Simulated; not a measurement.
# Optical spectrum of CdCl2 (model structure), level by level, part 2 of 2

How far do the settings move the optical read-outs of CdCl2 (model structure)? The cell was made here by substitution or stacking, whether or not such a phase is known.

DFT, PBE, plane-wave PAW, default files, scalar-relativistic, independent-particle optical response without local fields.

So far. Step 4 (Hybrid HSE06): The static polarisability goes from 1.37 to 0.942 Å and the least direct gap goes from 3.90 to 5.30 eV, at 20 times the base run's time. The lines are 0.15 eV wide here and 0.05 eV there, which moves peaks by itself. Part of this change is the error of a sum at mesh points without interpolation, not the method.

In doubt: masses and optical values from hybrid runs of this build are listed as unsure, which bears on optical spectra.

## (7) Spin-orbit coupling (continued)

Level of this step: DFT, PBE, plane-wave PAW, default files, with spin-orbit coupling, independent-particle optical response without local fields.

The absorbance of the free sheet has structure finer than the step of the table below, so its rows give means over 1 eV, whole bins alone (the curve runs from 0 to 20 eV). Peaks (eV: height): base run 6.1: 14.8, 7.2: 27.6, 9.8: 15.7, 11.1: 16.0, 13.1: 9.89, 15.6: 7.96; spin-orbit coupling 6.2: 14.6, 7.2: 26.0, 9.8: 13.7, 11.1: 16.3, 13.1: 9.50, 15.6: 7.23.

The runs together. Absorbance of the free sheet against photon energy; means over each step:

```tsv
photon energy (eV)	base run (%)	spin-orbit coupling (%)
3	0	0
4	0.368	0.390
5	3.17	3.15
6	7.74	7.75
7	11.2	11.2
8	5.30	5.26
9	7.72	7.70
10	11.3	11.2
11	10.6	10.6
12	6.23	6.26
13	7.51	7.44
14	5.05	5.23
15	5.67	5.73
16	6.22	5.96
17	3.89	3.99
18	4.17	4.19
19	3.94	3.95
```

The static polarisability stays at 1.37 Å, the least direct gap goes from 3.90 to 3.88 eV, the onset goes from 4.35 to 4.31 eV and the strongest peak goes from 7.20 to 7.18 eV, at 7.4 times the base run's time.

## (8) Scissors of 1.5 eV

A scissors shift moves all empty bands up rigidly, as a cheap stand-in for the quasiparticle correction.

This step: DFT, PBE, plane-wave PAW, default files, scalar-relativistic, independent-particle optical response without local fields.

input.yaml

```yaml
crystal:
  lattice:
    - [3.9042552544, -3.1e-09, 0.0]
    - [1.9521276299, 3.3811842316, 0.0]
    - [0.0, 0.0, 17.87]
  atoms:
    - { symbol: Cd, position: [0.6666666667, 0.6666666667, 0.5] }
    - { symbol: Cl, position: [0.0, 0.0, 0.580401794] }
    - { symbol: Cl, position: [0.3333333333, 0.3333333333, 0.419598206] }
kpoints:
  mp_grid: { grid: [8, 8, 1] }
scf:
  occupations: { method: fixed }
hamiltonian:
  xc: pbe
  pseudopotentials: { kind: paw }
output:
  optics:
    e_range: [0, 20]
    de: 0.05
    sigma: 0.05
    scissors: 1.5
    nscf_kmesh: { grid: [15, 15, 1] }
    bands: { spectra_wanted_up_to: 20 }
```

Run with:

```
dft run input.yaml --threads 4 --pin off --max-ram 8192MiB --backend cpu --events-out ev --progress --plain --runs-dir out
```

Numbers of over 12 decimals in the logs are rounded to 6 here.

Log:

```text
[...]
Crystal: 3 atoms, lattice volume = 235.902 Å³
Basis set: ecut = 420 eV, 4655 PW (Γ)
Bands: 21, of which v1, the nominal top of the filled ones, is band 17 counted from 1 (16 counted from 0)
[...]
k-points: 10 of 64
[...]
SCF 1 converged in 9 iterations: F = -10416.763181 eV  dr2 = 7.17e-12
[...]
SCF converged after 9 iterations
Free energy (F): -10416.763181 eV
[...]
Fermi energy:    -4.319117 eV
[...]
(head of the table of spectra)
# eps_inf(xx yy zz) = 1.817616 1.817616 1.732657
# eps_inf_bands = all
# eps_inf_summed_bands(xx yy zz) = 1.785107 1.785107 1.700404
# eps_inf_completed(xx yy zz) = 1.817616 1.817616 1.732657
# k_sum = mesh_cells
# eps2_relative_error = 0.0003
# eps_inf_relative_error = 0.0042
# f_sum_n_eff(xx yy zz) = 16.610759 16.610759 16.633932 of n_electrons = 34.000000
# f_sum_n_eff_momentum_only(xx yy zz) = 18.839116 18.839116 18.708552
# n_bands = 71
# n_bands_set_by = photon_energy
# valid_up_to_ev = 25.834813
# evaluated_top_ev = 128.500000
# all_electron_strengths = true
# band_completion = completed
# lanczos_steps = 7
# wanted_up_to_ev = 20.000000
# change_inside_cells = 0.0005 (estimated)
```

Run time: 17 s. Hardware: 4 threads of Intel Xeon Platinum 8375C at 2.90GHz (Ice Lake), shared host; peak memory 1.3 GiB; 63 s of CPU time.

Read-outs, printed or worked out from the files:

```
static polarisability along x                         : 1.163 Å
onset (0.5 % absorbance, or the direct gap if higher) : 5.832 eV
strongest absorbance peak                             : 8.701 eV
peak absorbance                                       : 31.12 %
least direct gap on the mesh                          : 5.402 eV
bands summed                                          : 71
spectra valid up to                                   : 25.83 eV
program's estimate of the k-sum error in Im epsilon   : 0.03 %
electrons in the f-sum                                : 16.61
```

The absorbance of the free sheet has structure finer than the step of the table below, so its rows give means over 0.5 eV, whole bins alone (the curve runs from 0 to 20 eV). Peaks (eV: height): base run 6.10: 14.8, 7.20: 27.6, 9.80: 15.7, 11.05: 16.0, 13.10: 9.89, 15.55: 7.96; scissors of 1.5 eV 7.60: 17.7, 8.70: 31.1, 11.30: 17.6, 12.55: 17.7, 14.60: 10.9, 17.05: 8.65.

The runs together. Absorbance of the free sheet against photon energy; means over each step:

```tsv
photon energy (eV)	base run (%)	scissors of 1.5 eV (%)
3.5	0	0
4.0	0.0886	0
4.5	2.20	0
5.0	3.32	0
5.5	3.25	0.121
6.0	9.02	2.89
6.5	8.56	4.27
7.0	12.2	4.09
7.5	9.56	11.0
8.0	5.13	10.3
8.5	5.10	14.3
9.0	7.47	11.2
9.5	10.3	6.03
10.0	11.8	5.93
10.5	10.6	8.60
11.0	11.3	11.8
11.5	8.16	13.3
12.0	5.70	12.0
12.5	6.55	12.6
13.0	7.96	9.11
13.5	5.65	6.37
14.0	5.31	7.27
14.5	5.98	8.79
15.0	5.28	6.23
15.5	6.51	5.84
16.0	6.23	6.55
16.5	4.58	5.77
17.0	3.95	7.09
17.5	3.59	6.77
18.0	4.51	4.98
18.5	4.09	4.28
19.0	4.08	3.88
19.5	3.33	4.86
```

The static polarisability goes from 1.37 to 1.16 Å, the least direct gap goes from 3.90 to 5.40 eV, the onset goes from 4.35 to 5.83 eV and the strongest peak goes from 7.20 to 8.70 eV, at about the same cost.

## (9) Cost and result

Missteps, static runs and runs along another axis are left out of this table.

Times are for 4 threads of Intel Xeon Platinum 8375C at 2.90GHz (Ice Lake), shared host. The runs compared:

```tsv
no.	run	static polarisability along x (Å)	least direct gap on the mesh (eV)	time	memory (GiB)
1	spectrum	1.373	3.902	17 s	1.3
2	hybrid HSE06 (k not converged)	0.9417	5.297	5.6 min	2.0
3	open boundary along the normal	1.373	3.902	36 s	1.5
4	spin-orbit coupling	1.375	3.877	2.1 min	2.4
5	scissors of 1.5 eV	1.163	5.402	17 s	1.3
```

## (10) What came out

```
static polarisability along x                         : 1.37 Å
onset (0.5 % absorbance, or the direct gap if higher) : 4.35 eV
strongest absorbance peak                             : 7.20 eV
peak absorbance                                       : 27.6 %
```

What this shows: The static polarisability, missteps apart, moves most in “hybrid HSE06” (-31 %, partly through the sum over k) and “scissors of 1.5 eV” (-15 %). It changes by under 1 % in “spin-orbit coupling” and “open boundary along the normal”. The absorbance passes 0.5 % only at 4.35 eV, 0.45 eV above the least direct gap: the lowest transitions are weak or forbidden for this polarisation, or few states take part. Across the runs of step 9 the static polarisability along x runs from 0.942 Å (hybrid HSE06 (k not converged)) to 1.37 Å (spin-orbit coupling), while the wall time spans a factor of 20. Excitons and phonon-assisted transitions are missing, and so are local fields; PBE gaps are as a rule too small, which pulls the onset down and the polarisability up. In the base run ε includes the program's bounded estimate of what the bands above those summed add. In the base run the cell is 17.9 Å high, and the in-plane polarisability is (ε − 1) times that height over 4π; a run in another cell uses its own height.

[Logs are printed without paths, hosts, clocks, repeated set-up lines and the standing remarks that a program may print on its own settings, such as how far it seeks lower states.]

[Hosts, paths, dates, database ids (printed as entryN), source tags and the programs' standing remarks are cut or masked in the printed files.]
